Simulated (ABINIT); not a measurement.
# Quasiparticle gap of MgH2 (P4_2/mnm) in ABINIT, part 2 of 3

Wanted: ground state, empty states, screening and self-energy for MgH2 (P4_2/mnm).

ABINIT 10.8.3; PBE and many-body steps on it, plane waves. Known limits of the many-body steps: not at the basis limit; coarse k mesh.

So far. Step 2 (Ground state): The gap is indirect, with the least direct gap 0.77 eV higher.

### 3. Bands along the symmetry lines

Level of this step: DFT, PBE, plane waves, norm-conserving pseudopotentials (ABINIT).

The cheap functional maps the bands first; the places of the edges decide which points the dearer methods must see.

Contents of run.abi:

```
acell 3*1.0 Angstrom
rprim 
  4.516800000000 0.000000000000 0.000000000000
  0.000000000000 4.516800000000 0.000000000000
  0.000000000000 0.000000000000 3.020500000000
ntypat 2
znucl 12 1
natom 6
typat 1 1 2 2 2 2
xred 
  0.000000000000 0.000000000000 0.000000000000
  0.500000000000 0.500000000000 0.500000000000
  0.306000000000 0.306000000000 0.000000000000
  0.194000000000 0.806000000000 0.500000000000
  0.694000000000 0.694000000000 0.000000000000
  0.806000000000 0.194000000000 0.500000000000
pp_dirpath "pseudos"
pseudos "Mg.upf, H.upf"
ecut 38
iscf -2
irdden 1
kptopt 0
nkpt 75
kpt 
  0.00000000 0.00000000 0.00000000
  0.00000000 0.06250000 0.00000000
  0.00000000 0.12500000 0.00000000
  0.00000000 0.18750000 0.00000000
  0.00000000 0.25000000 0.00000000
  0.00000000 0.31250000 0.00000000
  0.00000000 0.37500000 0.00000000
  0.00000000 0.43750000 0.00000000
  0.00000000 0.50000000 0.00000000
  0.06250000 0.50000000 0.00000000
  0.12500000 0.50000000 0.00000000
  0.18750000 0.50000000 0.00000000
  0.25000000 0.50000000 0.00000000
  0.31250000 0.50000000 0.00000000
  0.37500000 0.50000000 0.00000000
  0.43750000 0.50000000 0.00000000
  0.50000000 0.50000000 0.00000000
  0.43750000 0.43750000 0.00000000
  0.37500000 0.37500000 0.00000000
  0.31250000 0.31250000 0.00000000
  0.25000000 0.25000000 0.00000000
  0.18750000 0.18750000 0.00000000
  0.12500000 0.12500000 0.00000000
  0.06250000 0.06250000 0.00000000
  0.00000000 0.00000000 0.00000000
  0.00000000 0.00000000 0.06250000
  0.00000000 0.00000000 0.12500000
  0.00000000 0.00000000 0.18750000
  0.00000000 0.00000000 0.25000000
  0.00000000 0.00000000 0.31250000
  0.00000000 0.00000000 0.37500000
  0.00000000 0.00000000 0.43750000
  0.00000000 0.00000000 0.50000000
  0.00000000 0.06250000 0.50000000
  0.00000000 0.12500000 0.50000000
  0.00000000 0.18750000 0.50000000
  0.00000000 0.25000000 0.50000000
  0.00000000 0.31250000 0.50000000
  0.00000000 0.37500000 0.50000000
  0.00000000 0.43750000 0.50000000
  0.00000000 0.50000000 0.50000000
  0.06250000 0.50000000 0.50000000
  0.12500000 0.50000000 0.50000000
  0.18750000 0.50000000 0.50000000
  0.25000000 0.50000000 0.50000000
  0.31250000 0.50000000 0.50000000
  0.37500000 0.50000000 0.50000000
  0.43750000 0.50000000 0.50000000
  0.50000000 0.50000000 0.50000000
  0.43750000 0.43750000 0.50000000
  0.37500000 0.37500000 0.50000000
  0.31250000 0.31250000 0.50000000
  0.25000000 0.25000000 0.50000000
  0.18750000 0.18750000 0.50000000
  0.12500000 0.12500000 0.50000000
  0.06250000 0.06250000 0.50000000
  0.00000000 0.00000000 0.50000000
  0.00000000 0.50000000 0.00000000
  0.00000000 0.50000000 0.06250000
  0.00000000 0.50000000 0.12500000
  0.00000000 0.50000000 0.18750000
  0.00000000 0.50000000 0.25000000
  0.00000000 0.50000000 0.31250000
  0.00000000 0.50000000 0.37500000
  0.00000000 0.50000000 0.43750000
  0.00000000 0.50000000 0.50000000
  0.50000000 0.50000000 0.00000000
  0.50000000 0.50000000 0.06250000
  0.50000000 0.50000000 0.12500000
  0.50000000 0.50000000 0.18750000
  0.50000000 0.50000000 0.25000000
  0.50000000 0.50000000 0.31250000
  0.50000000 0.50000000 0.37500000
  0.50000000 0.50000000 0.43750000
  0.50000000 0.50000000 0.50000000
istwfk *1
nband 19
nbdbuf 2
tolwfr 1e-08
nstep 40
prtwf 0
prtvol 0
indata_prefix "in"
outdata_prefix "out"
tmpdata_prefix "tmp"
```

Run with:

```bash
$ OMP_NUM_THREADS=1 mpirun -n 8 abinit run.abi > log
```

Numbers of over 12 decimals in the logs are rounded to 6 here.

The program printed:

```text
.Version 10.8.3 of ABINIT. v10.8.2 released Aug 2026.

 Symmetries : space group P4_2/m n m (#136); Bravais tP (primitive tetrag.)
[... echo of the input left out ...]
== DATASET  1 ==================================================================
-   mpi_nproc: 8, omp_nthreads: 1 (-1 if OMP is not activated)

--- !DatasetInfo
iteration_state: {dtset: 1, }
dimensions: {natom: 6, nkpt: 75, mband: 19, nsppol: 1, nspinor: 1, nspden: 1, mpw: 4696, }
cutoff_energies: {ecut:  38.0, pawecutdg:  -1.0, }
electrons: {nelect:   2.40000000E+01, charge:   0.00000000E+00, occopt:   1.00000000E+00, tsmear:   1.00000000E-02, }

 Real(R)+Recip(G) space primitive vectors, cartesian coordinates (Bohr,Bohr^-1):
 R(1)=  8.5355150  0.0000000  0.0000000  G(1)=  0.1171575  0.0000000  0.0000000
 R(2)=  0.0000000  8.5355150  0.0000000  G(2)=  0.0000000  0.1171575  0.0000000
 R(3)=  0.0000000  0.0000000  5.7079178  G(3)=  0.0000000  0.0000000  0.1751952
 Unit cell volume ucvol=  4.1585044E+02 bohr^3
 Angles (23,13,12)=  9.00000000E+01  9.00000000E+01  9.00000000E+01 degrees

 getcut: wavevector=  0.0000  0.0000  0.0000  ngfft=  48  48  32
         ecut(hartree)=     38.000   => boxcut(ratio)=   2.02030

--- Pseudopotential description ------------------------------------------------
- Mg Generated using ONCVPSP code by D. R. Hamann
- 12.00000  10.00000  171031                  znucl, zion, pspdat
12 -101130 1 -1 1510                          pspcod,pspxc,lmax,lloc,mmax
     nproj     2     2
  pspatm : epsatm=    9.22893308
         --- l  ekb(1:nproj) -->
             0    2.250005   -0.808630
             1   -6.469357   -2.503313
 pspatm: atomic psp has been read  and splines computed

- H Generated using ONCVPSP code by D. R. Hamann
-  1.00000   1.00000  171031                  znucl, zion, pspdat
12 -101130 1 -1 1166                          pspcod,pspxc,lmax,lloc,mmax
     nproj     2     1
  pspatm : epsatm=    0.36186929
         --- l  ekb(1:nproj) -->
             0   -1.701123   -0.534484
             1   -0.503321
 pspatm: atomic psp has been read  and splines computed

--------------------------------------------------------------------------------

================================================================================
 prteigrs : about to open file out_EIG
 Non-SCF case, kpt    1 (  0.00000  0.00000  0.00000), residuals and eigenvalues=
  1.90E-09  1.82E-09  1.41E-09  5.53E-09  1.66E-09  4.14E-09  1.23E-09  4.50E-09
  5.70E-09  7.48E-10  3.52E-09  2.40E-09  3.38E-09  9.32E-09  3.34E-09  7.57E-09
[...]
-2.6905E+00 -2.6904E+00 -1.4698E+00 -1.4698E+00 -1.4690E+00 -1.4690E+00
 -1.4681E+00 -1.4680E+00 -2.1923E-01 -3.5928E-02 -3.5928E-02 -1.4231E-03
  1.9137E-01  2.0386E-01  3.5151E-01  3.5151E-01  4.1956E-01  4.2899E-01
  4.6543E-01
 Non-SCF case, kpt    2 (  0.00000  0.06250  0.00000), residuals and eigenvalues=
[...]
Non-SCF case, kpt   74 (  0.50000  0.50000  0.43750), residuals and eigenvalues=
[...]
5.3403E-01
 Non-SCF case, kpt   75 (  0.50000  0.50000  0.50000), residuals and eigenvalues=
[...]
-1.4689E+00 -1.4689E+00 -5.3121E-02 -5.3121E-02 -1.7354E-02 -1.7354E-02
  1.5791E-01  1.5791E-01  1.7039E-01  1.7039E-01  4.9203E-01  4.9203E-01
  5.4006E-01

--- !ResultsGS
iteration_state: {dtset: 1, }
comment   : Summary of ground state results
lattice_vectors:
- [  8.5355150,   0.0000000,   0.0000000, ]
- [  0.0000000,   8.5355150,   0.0000000, ]
- [  0.0000000,   0.0000000,   5.7079178, ]
lattice_lengths: [   8.53551,    8.53551,    5.70792, ]
lattice_angles: [ 90.000,  90.000,  90.000, ] # degrees, (23, 13, 12)
lattice_volume:   4.1585044E+02
convergence: {deltae:  0.000E+00, res2:  0.000E+00, residm:  9.977E-09, diffor:  0.000E+00, }
etotal    :  -1.21164268E+02
entropy   :   0.00000000E+00
fermie    :   1.47601763E-02
cartesian_stress_tensor: null
pressure_GPa: null
xred      :
- [  0.0000E+00,   0.0000E+00,   0.0000E+00, Mg]
- [  5.0000E-01,   5.0000E-01,   5.0000E-01, Mg]
- [  3.0600E-01,   3.0600E-01,   0.0000E+00,  H]
- [  1.9400E-01,   8.0600E-01,   5.0000E-01,  H]
- [  6.9400E-01,   6.9400E-01,   0.0000E+00,  H]
- [  8.0600E-01,   1.9400E-01,   5.0000E-01,  H]
cartesian_forces: null
force_length_stats: {min: null, max: null, mean: null, }

 Integrated electronic density in atomic spheres:
 ------------------------------------------------
 Atom  Sphere_radius  Integrated_density
[...]
================================================================================

 ----iterations are completed or convergence reached----

 Mean square residual over all n,k,spin=   38.705E-10; max=  99.769E-10
 reduced coordinates (array xred) for    6 atoms
[...]
cartesian coordinates (angstrom) at end:
    1      0.000000     0.000000     0.000000
    2      2.258400     2.258400     1.510250
    3      1.382141     1.382141     0.000000
    4      0.876259     3.640541     1.510250
    5      3.134659     3.134659     0.000000
    6      3.640541     0.876259     1.510250
 length scales=  1.889726125908  1.889726125908  1.889726125908 bohr
              =  1.000000000000  1.000000000000  1.000000000000 angstroms
 prteigrs : about to open file out_EIG
 Eigenvalues (hartree) for nkpt=  75  k points:
 kpt#   1, nband= 19, wtk=  1.00000, kpt=  0.0000  0.0000  0.0000 (reduced coord)
[...]
kpt#   2, nband= 19, wtk=  1.00000, kpt=  0.0000  0.0625  0.0000 (reduced coord)
[...]
kpt#   3, nband= 19, wtk=  1.00000, kpt=  0.0000  0.1250  0.0000 (reduced coord)
[...]
kpt#  74, nband= 19, wtk=  1.00000, kpt=  0.5000  0.5000  0.4375 (reduced coord)
[...]
0.48732    0.48732    0.53403
 kpt#  75, nband= 19, wtk=  1.00000, kpt=  0.5000  0.5000  0.5000 (reduced coord)
  -2.69036   -2.69036   -1.46959   -1.46959   -1.46930   -1.46930   -1.46891   -1.46891
  -0.05312   -0.05312   -0.01735   -0.01735    0.15791    0.15791    0.17039    0.17039
   0.49203    0.49203    0.54006

== END DATASET(S) ==============================================================
================================================================================

 -outvars: echo values of variables after computation  --------
            nband          19
             nkpt          75
          spgroup         136
 [... the other variables as echoed above ...]

 Calculation completed.
```

Wall time 9.5 s (8 MPI ranks of Arm Neoverse V1, shared host); peak memory 0.57 GiB; 75 s of CPU time.

This step gave:

| Quantity | Value |
| --- | --- |
| gap | 3.756 eV |
| k of the valence top | 0, 0.25, 0 |
| k of the conduction bottom | 0.375, 0.375, 0.5 |
| least direct gap | 4.523 eV |

The gap is 3.756 eV, −0.139 eV from the run before at this level.

Electronic bands along the path, in eV, zero at the top of the highest filled band:

```
    point  band 9  band 10  band 11  band 12  band 13  band 14  band 15  band 16
        Γ   -6.37    -1.38    -1.38    -0.44     4.81     5.15     9.16     9.16
  halfway   -5.96    -2.94    -1.11     0.00     4.80     6.52     7.18    10.09
        X   -4.76    -4.76    -0.45    -0.45     5.38     5.38    10.13    10.13
  halfway   -4.40    -4.40    -1.46    -1.46     6.82     6.82    10.29    10.29
        M   -3.71    -3.71    -2.65    -2.65     9.11     9.11     9.16     9.16
  halfway   -5.55    -2.94    -2.11    -0.32     5.76     6.86     8.16    10.09
        Γ   -6.37    -1.38    -1.38    -0.44     4.81     5.15     9.16     9.16
  halfway   -5.45    -0.80    -0.80    -0.66     5.18     5.83     7.65     9.03
        Z   -2.96    -2.96    -0.02    -0.02     6.29     6.29     6.86     6.86
  halfway   -2.68    -2.68    -0.42    -0.42     5.37     5.37     7.34     7.34
        R   -2.23    -2.23    -1.01    -1.01     5.20     5.20     6.87     6.87
  halfway   -2.06    -2.06    -0.93    -0.93     4.28     4.28     5.41     5.41
        A   -1.85    -1.85    -0.87    -0.87     3.90     3.90     4.23     4.23
  halfway   -2.47    -2.39    -0.70    -0.49     4.18     5.07     6.00     6.68
        Z   -2.96    -2.96    -0.02    -0.02     6.29     6.29     6.86     6.86
jump to X   -4.76    -4.76    -0.45    -0.45     5.38     5.38    10.13    10.13
  halfway   -3.91    -3.91    -0.26    -0.26     5.88     5.88     7.33     7.33
        R   -2.23    -2.23    -1.01    -1.01     5.20     5.20     6.87     6.87
jump to M   -3.71    -3.71    -2.65    -2.65     9.11     9.11     9.16     9.16
  halfway   -2.95    -2.95    -1.95    -1.95     6.46     6.46     6.82     6.82
        A   -1.85    -1.85    -0.87    -0.87     3.90     3.90     4.23     4.23
```

The electronic bands as a text plot (rows in eV, shown from -8.0 to 7.9 only):

```
    7.5 |           ++       +++   ++          +++   +++    +
    6.9 |  +    +     +        ++++  ++       +++++     ++   +
    6.2 |  ++  +     + +      +  +     +      + +++  +       +
    5.5 | +  ++       +++  +++ ++ +++   +    + + + ++ ++      +
    4.9 |+++++          ++++ ++      +++ +   ++++       ++     +
    4.2 |                               +++++ +                 +
    3.6 |                                 ++++
    2.9 |
    2.2 |
    1.6 |
    0.9 |
    0.3 |  *           **        *               **
   -0.4 |** ***       *  ******** ***        ***** *****
   -1.1 |****  *     *   ******      *********          **     **
   -1.7 |**     *   *  **      *         ****                ** *
   -2.4 |        ********       *  ******    ***        ***** **
   -3.0 |  *         **          **             ***    *    **
   -3.7 |   *    ****           *                    **   **
   -4.4 |    * **  **          *                    *
   -5.0 |    **      *        *                    *
   -5.7 |  **         **    **
   -6.3 |**             ****
   -7.0 |
   -7.7 |
         Γ   X    M      Γ       Z    R    A     Z|X    R|M     A
```

### 4. Empty states on the mesh, 4×4×4 mesh, 135 bands

The sums over transitions need many empty states on a uniform mesh; this step solves for them.

Contents of run.abi:

```
acell 3*1.0 Angstrom
rprim 
  4.516800000000 0.000000000000 0.000000000000
  0.000000000000 4.516800000000 0.000000000000
  0.000000000000 0.000000000000 3.020500000000
ntypat 2
znucl 12 1
natom 6
typat 1 1 2 2 2 2
xred 
  0.000000000000 0.000000000000 0.000000000000
  0.500000000000 0.500000000000 0.500000000000
  0.306000000000 0.306000000000 0.000000000000
  0.194000000000 0.806000000000 0.500000000000
  0.694000000000 0.694000000000 0.000000000000
  0.806000000000 0.194000000000 0.500000000000
pp_dirpath "pseudos"
pseudos "Mg.upf, H.upf"
ecut 38
ngkpt 4 4 4
nshiftk 1
shiftk 0 0 0
kptopt 1
chksymbreak 0
irdden 1
istwfk *1
nband 135
prtvol 0
optdriver 6
gwr_task "HDIAGO"
paral_kgb 0
occopt 1
indata_prefix "in"
outdata_prefix "out"
tmpdata_prefix "tmp"
```

The program printed:

```text
[banner, memory and clock lines left out]
.Version 10.8.3 of ABINIT. v10.8.2 released Aug 2026.

 Symmetries : space group P4_2/m n m (#136); Bravais tP (primitive tetrag.)
[... echo of the input left out ...]
== DATASET  1 ==================================================================
-   mpi_nproc: 8, omp_nthreads: 1 (-1 if OMP is not activated)

--- !DatasetInfo
iteration_state: {dtset: 1, }
dimensions: {natom: 6, nkpt: 18, mband: 135, nsppol: 1, nspinor: 1, nspden: 1, mpw: 4696, }
cutoff_energies: {ecut:  38.0, pawecutdg:  -1.0, }
electrons: {nelect:   2.40000000E+01, charge:   0.00000000E+00, occopt:   1.00000000E+00, tsmear:   1.00000000E-02, }

.Using double precision arithmetic; gwpc =  8

- Reading GS density from: in_DEN

--- Pseudopotential description ------------------------------------------------
- Mg Generated using ONCVPSP code by D. R. Hamann
- 12.00000  10.00000  171031                  znucl, zion, pspdat
12 -101130 1 -1 1510                          pspcod,pspxc,lmax,lloc,mmax
     nproj     2     2
  pspatm : epsatm=    9.22893308
         --- l  ekb(1:nproj) -->
             0    2.250005   -0.808630
             1   -6.469357   -2.503313
 pspatm: atomic psp has been read  and splines computed

- H Generated using ONCVPSP code by D. R. Hamann
-  1.00000   1.00000  171031                  znucl, zion, pspdat
12 -101130 1 -1 1166                          pspcod,pspxc,lmax,lloc,mmax
     nproj     2     1
  pspatm : epsatm=    0.36186929
         --- l  ekb(1:nproj) -->
             0   -1.701123   -0.534484
             1   -0.503321
 pspatm: atomic psp has been read  and splines computed

   4.77728240E+02                                ecore*ucvol(ha*bohr**3)

 Total charge density [el/Bohr^3]
)     Maximum=    3.3923E+00  at reduced coord.    0.0000    0.9792    0.9375
)     Minimum=    3.8369E-03  at reduced coord.    0.5000    0.0000    0.2500
   Integrated=    2.4000E+01

 === KS gaps after direct diagonalization ===
 Indirect band gap semiconductor
 Fundamental gap:     3.895 (eV)
   VBM:     0.402 (eV) at k: [ 2.5000E-01,  0.0000E+00,  0.0000E+00]
   CBM:     4.297 (eV) at k: [ 5.0000E-01,  5.0000E-01,  5.0000E-01]
 Direct gap:         4.666 (eV) at k: [ 2.5000E-01,  2.5000E-01,  5.0000E-01]

== END DATASET(S) ==============================================================

 -outvars: echo values of variables after computation  --------
           etotal      0.0000000000E+00
            nband         135
             nkpt          18
          spgroup         136
 [... the other variables as echoed above ...]

 Calculation completed.
```

Elapsed: 3.1 min, on 8 MPI ranks; peak memory 9.7 GiB.

Numbers from this step:

```
gap                                                           : 3.895 eV
k of the valence top                                          : 0.25, 0, 0
k of the conduction bottom                                    : 0.5, 0.5, 0.5
least direct gap                                              : 4.666 eV
k points computed                                             : 18
lowest point of the top converged band, above the valence top : 80.0697 eV
```

On this mesh the gap is 3.895 eV.

### 5. Screening, 4×4×4 mesh, 127 bands, screening to 130.6 eV

The RPA dielectric matrix is built and inverted for each q.

This step: RPA screening on PBE, plane waves, norm-conserving pseudopotentials.

run.abi, as its differences from that of step 4:

```diff
@@ -24,10 +24,11 @@
 chksymbreak 0
-irdden 1
 istwfk *1
-nband 135
-prtvol 0
-optdriver 6
-gwr_task "HDIAGO"
-paral_kgb 0
 occopt 1
+irdwfk 1
+optdriver 3
+nband 127
+ecuteps 4.8
+inclvkb 2
+awtr 1
+symchi 1
 indata_prefix "in"
```

The program printed:

```text
.Version 10.8.3 of ABINIT. v10.8.2 released Aug 2026.

 Symmetries : space group P4_2/m n m (#136); Bravais tP (primitive tetrag.)
[... echo of the input left out ...]
== DATASET  1 ==================================================================
-   mpi_nproc: 8, omp_nthreads: 1 (-1 if OMP is not activated)

--- !DatasetInfo
iteration_state: {dtset: 1, }
dimensions: {natom: 6, nkpt: 18, mband: 127, nsppol: 1, nspinor: 1, nspden: 1, mpw: 4696, }
cutoff_energies: {ecut:  38.0, pawecutdg:  -1.0, }
electrons: {nelect:   2.40000000E+01, charge:   0.00000000E+00, occopt:   1.00000000E+00, tsmear:   1.00000000E-02, }

 SCREENING: Calculation of the susceptibility and dielectric matrices

 Based on a program developped by R.W. Godby, V. Olevano, G. Onida, and L. Reining.
 Incorporated in ABINIT by V. Olevano, G.-M. Rignanese, and M. Torrent.
.Using double precision arithmetic ; gwpc =  8

[... cell and pseudopotentials left out ...]
--------------------------------------------------------------------------------

 ==== K-mesh for the wavefunctions ====
 Number of points in the irreducible wedge :    18
[... list of points left out ...]
 Together with 16 symmetry operations and time-reversal symmetry
 yields    64 points in the full Brillouin Zone.

 ==== Q-mesh for the screening function ====
 Number of points in the irreducible wedge :    18
[... list of points left out ...]
 Together with 16 symmetry operations and time-reversal symmetry
 yields    64 points in the full Brillouin Zone.

 setmesh: FFT mesh size selected  =    32x   32x   24
          total number of points  =        24576

 vcoul_init : cutoff-mode = AUXILIARY_FUNCTION
 q-points for optical limit:   1
     1)      0.000010    0.000020    0.000030

- screening: taking advantage of time-reversal symmetry
- Maximum band index for partially occupied states nbvw = 12
- Remaining bands to be divided among processors   nbcw = 115
- Number of bands treated by each node ~14

 Number of electrons calculated from density =   24.0000; Expected =   24.0000
 average of density, n =  0.057713
 r_s =    1.6053
 omega_plasma =   23.1736 [eV]

 calculating chi0 at frequencies [eV] :
  1    0.000000E+00    0.000000E+00
  2    0.000000E+00    2.317355E+01

--------------------------------------------------------------------------------
  q-point number  1        q = ( 0.000000, 0.000000, 0.000000) [r.l.u.]
--------------------------------------------------------------------------------
[... chi0 elements left out ...]
 For q-point:  0.000010 0.000020 0.000030
  dielectric constant =   3.6586
  dielectric constant without local fields =   4.0574

  Average fulfillment of the sum rule on Im[epsilon] for q-point    1 :     59.20  [%]
[... wings left out ...]
  q-point number  2        q = ( 0.250000, 0.000000, 0.000000) [r.l.u.]
--------------------------------------------------------------------------------
[... chi0 elements left out ...]
  Average fulfillment of the sum rule on Im[epsilon] for q-point    2 :     66.11  [%]

 [... 16 further q-points ...]
```

Elapsed: 67 s, on 8 MPI ranks; peak memory 2.3 GiB; 8.9 min of CPU time.

Numbers from this step:

- ε∞ with local fields, on this mesh, along the program's q direction: 3.659
- the same without local fields: 4.057
- plasma frequency: 23.17 eV
- plane waves in the screening matrix: 197

Local fields lower ε∞ by 10 %. On a Γ-centred mesh this coarse the value itself is usually too large, while a short band sum pulls it down.

(Part 2 of 3 ends here.)

[Paths, hosts, dates, memory and timing lines, banners, echoed tables and standing remarks are left out of the program output.]

[Logs are printed without paths, hosts, clocks, repeated set-up lines and the standing remarks that a program may print on its own settings, such as how far it seeks lower states.]

[Runs of the session that timed out or met a known fault of the program may be left out.]

[Hosts, paths, dates, database ids (printed as entryN), source tags and the programs' standing remarks are cut or masked in the printed files.]

[G0W0 gaps are taken among the corrected bands and points alone; a level outside them can change the order at an edge.]

[Where the unnamed code stands beside ABINIT at settings called matched, ABINIT's density can come from a denser mesh and the files from another edition; pairs whose starting gaps differed by over 0.03 eV were left out, so agreement reads better than it is.]
